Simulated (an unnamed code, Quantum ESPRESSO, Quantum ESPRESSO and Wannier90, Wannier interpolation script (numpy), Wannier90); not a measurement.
## MnRh: anomalous Hall and Nernst conductivities from Wannier functions

Aim: the intrinsic anomalous Hall and Nernst conductivities of MnRh, and how far they are converged.

Program: Quantum ESPRESSO and Wannier90. Level of theory: PBE, plane waves, spinors with spin–orbit coupling; Wannier interpolation. Results are calculated unless marked as measured.

Most raw output is cut from this account.

### 1. The structure

It takes space group Pm-3m (No. 221, cubic). Conventional cell: a = 3.044 Å, b = 3.044 Å, c = 3.044 Å, α = 90.00°, β = 90.00°, γ = 90.00°. Nearest to Mn lie 8 Rh at 2.64 Å. Nearest to Rh lie 8 Mn at 2.64 Å. Farther neighbours are not listed.

Structure file:

```cif
data_structure
_symmetry_space_group_name_H-M 'Pm-3m'
_symmetry_Int_Tables_number 221
_cell_length_a 3.0440
_cell_length_b 3.0440
_cell_length_c 3.0440
_cell_angle_alpha 90.000
_cell_angle_beta 90.000
_cell_angle_gamma 90.000
_cell_volume 28.21
loop_
_atom_site_label
_atom_site_type_symbol
_atom_site_symmetry_multiplicity
_atom_site_Wyckoff_symbol
_atom_site_fract_x
_atom_site_fract_y
_atom_site_fract_z
_atom_site_occupancy
Mn1 Mn 1 a 0.00000 0.00000 0.00000 1
Rh1 Rh 1 b 0.50000 0.50000 0.50000 1
```

The cell is taken from the Crystallography Open Database. 

### 2. Self-consistent run

Anomalous and spin Hall currents need spin–orbit coupling here, so the states are spinors from the start. The run fixes the density and the energy scale for the windows of the Wannier step. With the coupling on, the direction of the moments lowers the symmetry and decides which components may be finite.

Starting order: parallel moments, majority spin along (0.00, 0.00, 1.00).

The input, scf.in:

```
&control
  calculation = 'scf', prefix = 'w', outdir = './tmp', pseudo_dir = './pseudo'
/
&system
  ibrav = 0, nat = 2, ntyp = 2
  ecutwfc = 82
  occupations = 'smearing', smearing = 'fd', degauss = 0.003675
  nbnd = 55
  noncolin = .true., lspinorb = .true.
  starting_magnetization(1) = 0.350, angle1(1) = 0.0000, angle2(1) = 0.0000
/
&electrons
  conv_thr = 1e-09, mixing_beta = 0.4, mixing_mode = 'plain', electron_maxstep = 100
/
CELL_PARAMETERS angstrom
 3.04400000 0.00000000 0.00000000
 0.00000000 3.04400000 0.00000000
 0.00000000 0.00000000 3.04400000
ATOMIC_SPECIES
 Mn 1.0 Mn.upf
 Rh 1.0 Rh.upf
ATOMIC_POSITIONS crystal
 Mn 0.00000000 0.00000000 0.00000000
 Rh 0.50000000 0.50000000 0.50000000
K_POINTS automatic
 7 7 7 0 0 0
```

Command:

```sh
$ OMP_NUM_THREADS=1 mpirun -n 2 pw.x -nk 2 -in scf.in > scf.out
```

Run time: 80 s. Hardware: 2 MPI ranks of Arm Neoverse V2, shared host.

Numbers from this step:

```
Fermi energy           : 18.39 eV
magnetization          : 0, 0, 4.07 μB
absolute magnetization : 4.15 μB
```

Spin moment in the sphere by atom:

```csv
atom,x (μB),y (μB),z (μB),size
Mn1,0.00,0.00,3.52,3.52
Rh2,0.00,0.00,0.46,0.46
```

The run ends ferromagnetic, in the typed pattern.

### 3. Reference path

A path that lies mostly off the mesh serves as the test of the interpolation.

The input, bands.in:

```
&control
  calculation = 'bands', prefix = 'w', outdir = './tmp', pseudo_dir = './pseudo', verbosity = 'low'
/
&system
  ibrav = 0, nat = 2, ntyp = 2
  ecutwfc = 82
  occupations = 'smearing', smearing = 'fd', degauss = 0.003675
  nbnd = 55
  noncolin = .true., lspinorb = .true.
  starting_magnetization(1) = 0.350, angle1(1) = 0.0000, angle2(1) = 0.0000
/
&electrons
  conv_thr = 1e-09, mixing_beta = 0.4, mixing_mode = 'plain', electron_maxstep = 100, diago_full_acc = .true.
/
CELL_PARAMETERS angstrom
 3.04400000 0.00000000 0.00000000
 0.00000000 3.04400000 0.00000000
 0.00000000 0.00000000 3.04400000
ATOMIC_SPECIES
 Mn 1.0 Mn.upf
 Rh 1.0 Rh.upf
ATOMIC_POSITIONS crystal
 Mn 0.00000000 0.00000000 0.00000000
 Rh 0.50000000 0.50000000 0.50000000
K_POINTS crystal_b
6
 0.00000000 0.00000000 0.00000000 10
 0.00000000 0.50000000 0.00000000 10
 0.50000000 0.50000000 0.00000000 10
 0.00000000 0.00000000 0.00000000 10
 0.50000000 0.50000000 0.50000000 10
 0.00000000 0.50000000 0.00000000 10
```

Command:

```sh
$ OMP_NUM_THREADS=1 mpirun -n 2 pw.x -nk 2 -in bands.in > bands.out
```

Elapsed: 3.1 s, on 2 MPI ranks.

The program refused the input before any cycle.

### 4. States on the Wannier mesh

This interface needs every point of a uniform mesh, without symmetry, and many empty states for the outer window.

The input, nscf.in:

```
&control
  calculation = 'nscf', prefix = 'w', outdir = './tmp', pseudo_dir = './pseudo', verbosity = 'low'
/
&system
  ibrav = 0, nat = 2, ntyp = 2
  ecutwfc = 82
  occupations = 'smearing', smearing = 'fd', degauss = 0.003675
  nbnd = 90
  noncolin = .true., lspinorb = .true.
  starting_magnetization(1) = 0.350, angle1(1) = 0.0000, angle2(1) = 0.0000
  nosym = .true., noinv = .true.
/
&electrons
  conv_thr = 1e-09, mixing_beta = 0.4, mixing_mode = 'plain', electron_maxstep = 100, diago_full_acc = .true.
/
CELL_PARAMETERS angstrom
 3.04400000 0.00000000 0.00000000
 0.00000000 3.04400000 0.00000000
 0.00000000 0.00000000 3.04400000
ATOMIC_SPECIES
 Mn 1.0 Mn.upf
 Rh 1.0 Rh.upf
ATOMIC_POSITIONS crystal
 Mn 0.00000000 0.00000000 0.00000000
 Rh 0.50000000 0.50000000 0.50000000
K_POINTS crystal
125
 0.0000000000 0.0000000000 0.0000000000 0.00800000
 0.0000000000 0.0000000000 0.2000000000 0.00800000
 0.0000000000 0.0000000000 0.4000000000 0.00800000
 ... (the rest of the uniform mesh)
```

Command:

```sh
$ OMP_NUM_THREADS=1 mpirun -n 2 pw.x -nk 2 -in nscf.in > nscf.out
```

Run time: 5.4 min. Hardware: 2 MPI ranks.

### 5. The interface to Wannier90

Overlaps between neighbouring points give spreads and the position operator; the spin matrices serve the spin current.

The input, pw2wan.in:

```
&inputpp
  outdir = './tmp', prefix = 'w', seedname = 'w'
  write_mmn = .true., write_amn = .true., write_spn = .true., spn_formatted = .true.
/
```

Command:

```sh
$ OMP_NUM_THREADS=1 mpirun -n 2 pw2wannier90.x -in pw2wan.in > pw2wannier90.out
```

It took 76 s on 2 MPI ranks; 2.3 min of CPU time.

### 6. Wannier90

Wannier90 first disentangles the subspace, then fixes the gauge.

The input, w.win:

```
num_wann = 36
num_bands = 74
exclude_bands = 1-16
dis_win_max = 64.64
dis_froz_max = 21.39
dis_num_iter = 200
dis_conv_tol = 1e-7
dis_mix_ratio = 0.8
num_iter = 200
conv_tol = 1e-6
conv_window = 4
num_print_cycles = 50
guiding_centres = true
spinors = true
spn_formatted = true
write_u_matrices = true
begin projections
f=0.000000,0.000000,0.000000:s;p;d
f=0.500000,0.500000,0.500000:s;p;d
end projections
begin unit_cell_cart
ang
 3.04400000 0.00000000 0.00000000
 0.00000000 3.04400000 0.00000000
 0.00000000 0.00000000 3.04400000
end unit_cell_cart
begin atoms_frac
Mn 0.00000000 0.00000000 0.00000000
Rh 0.50000000 0.50000000 0.50000000
end atoms_frac
mp_grid = 5 5 5
begin kpoints
 0.0000000000 0.0000000000 0.0000000000
 0.0000000000 0.0000000000 0.2000000000
 0.0000000000 0.0000000000 0.4000000000
 ... (the rest of the uniform mesh)
end kpoints
```

Command:

```sh
$ OMP_NUM_THREADS=1 mpirun -n 2 wannier90.x w > wannier90.out
```

Read from the output:

```
gauge-invariant spread : 24.24 Å²
diagonal spread        : 0.002219 Å²
off-diagonal spread    : 5.026 Å²
total spread           : 29.27 Å²
```

### 7. Hall conductivity by postw90

postw90 sums the same curvature point by point at zero temperature, here on a coarse mesh as a check of size and sign.

The input, w.win:

```
(the same file with)
berry = true
berry_task = ahc
berry_kmesh = 15 15 15
berry_curv_adpt_kmesh = 3
berry_curv_adpt_kmesh_thresh = 50
fermi_energy_min = 17.3906
fermi_energy_max = 19.3906
fermi_energy_step = 0.1
```

Command:

```sh
$ OMP_NUM_THREADS=1 mpirun -n 2 postw90.x w > ahc.out
```

Hardware: 2 MPI ranks.

T = 0 K, mesh [15, 15, 15]. The anomalous Hall conductivity by shift of the Fermi energy, zero at the Fermi energy typed for the model:

```csv
shift of the Fermi energy (eV),yz (S/cm),zx (S/cm),xy (S/cm)
-1.000,35.6,39.6,10.3
-0.900,-19.1,-88.2,-935
-0.800,-67.2,-365,-1065
-0.700,-18.2,-17.7,-466
-0.600,-0.9,0.9,-181
-0.500,18.1,14.4,-261
-0.400,-0.4,-5.4,-212
-0.300,-4.8,1.5,-168
-0.200,-1.5,24.5,-92.8
-0.100,-12.9,-9.8,-471
0.000,-3.5,-0.1,-629
0.100,-1.8,0.2,-330
0.200,0.7,-14.1,-353
0.300,-7.3,6.3,-607
0.400,0.4,0.4,-175
0.500,0.7,0.9,-175
0.600,-359,-196,362
0.700,-1.4,0.1,-265
0.800,-0.6,-0.4,-294
0.900,20.8,0.2,-353
1.000,26.7,-0.6,-149
```

The scan is centred on the Fermi energy typed for the model. At zero temperature and on this coarse mesh it is a rough check.

### 8. Sums over the zone

Now the model is summed over the zone. Several meshes show the convergence; the finer ones use the symmetry of the state to skip equivalent points.

A script takes Wannier90's subspace and gauge as they are, with no iterations of its own, and reads the exact spin matrices. Pairs of states closer than 0.02 eV are damped in the spin and orbital sums (the key broadening serves the optics alone). Meshes are rounded to multiples of the Wannier mesh, and the results are averaged over the point group, which imposes its zeros and equalities. The key l_leaves_out drops the listed p shells from the orbital operator. Vectors are given as (σ_yz, σ_zx, σ_xy). The axis is that of the majority spin, which the programs print as a positive magnetization (up less down electrons); the magnetic moment of electrons points against their spin, so papers that count along it give the other sign.

The input, berry.in:

```
seed = w
model = wannier90
reduce_mesh = true
fermi_energy = 18.39061
temperature = 300
threads = 2
electrons = 16
moments = -0.000 -0.000 3.522  -0.000 -0.000 0.464
meshes = 20 20 20  40 40 40  60 60 60
outer_window = 10.47 64.64
frozen_window = 10.47 21.39
l_leaves_out = 2 5  # p shells of the metals
broadening = 0.1
plane = -0.0 -0.5 -0.5  0 1 0  0 0 1
plane_points = 61
node_window = 0.2
node_mesh = 14
```

Command:

```sh
$ python berry.py berry.in
```

Wall time 95 s (2 threads); peak memory 0.62 GiB; 2.6 min of CPU time.

The model could not be held against a path, so its sums are not taken as properties.

Numbers from this step:

```
least singular value of the projections : 0.1695
```

### 9. Spin Hall conductivity by postw90

postw90 gives one component by its own formula, as a check of size and sign.

The input, w.win:

```
(the same file with)
berry = true
berry_task = shc
shc_method = qiao
berry_kmesh = 15 15 15
shc_alpha = 1
shc_beta = 2
shc_gamma = 3
kubo_adpt_smr = false
kubo_smr_fixed_en_width = 0.1
fermi_energy_min = 17.3906
fermi_energy_max = 19.3906
fermi_energy_step = 0.1
```

Command:

```sh
$ OMP_NUM_THREADS=1 mpirun -n 2 postw90.x w > shc.out
```

T = 0 K, mesh [15, 15, 15]. Table of spin Hall conductivity, z:xy by shift of the Fermi energy, zero at the Fermi energy typed for the model:

```csv
shift of the Fermi energy (eV),"spin Hall conductivity, z:xy ((hbar/e) S/cm)"
-1.000,356
-0.900,689
-0.800,616
-0.700,285
-0.600,152
-0.500,177
-0.400,261
-0.300,86.6
-0.200,199
-0.100,215
0.000,552
0.100,261
0.200,523
0.300,834
0.400,647
0.500,225
0.600,84.8
0.700,82.3
0.800,4.9
0.900,20.6
1.000,121
```

The scan is centred on the Fermi energy typed for the model. At zero temperature and on this coarse mesh it is a rough check.

### 10. Outcome

* Hall conductivities: none obtained

What this shows: No Hall value is taken from this chain: the model could not be checked on a path, as told above.

[Logs and program files are shortened in this print: banners, set-up blocks, solver, clock and traceback lines can be left out without a mark of their own.]

[Logs are printed without paths, hosts, clocks, repeated set-up lines and the standing remarks that a program may print on its own settings, such as how far it seeks lower states.]

[Hosts, paths, dates, database ids (printed as entryN), source tags and the programs' standing remarks are cut or masked in the printed files.]

[Where a cell is said to come from a database of computed structures, the database is the Materials Project.]

[Lattice constants of own cells that a recipe calls measured were typed without a cited source.]

[This study's Quantum ESPRESSO runs used version 7.5.]
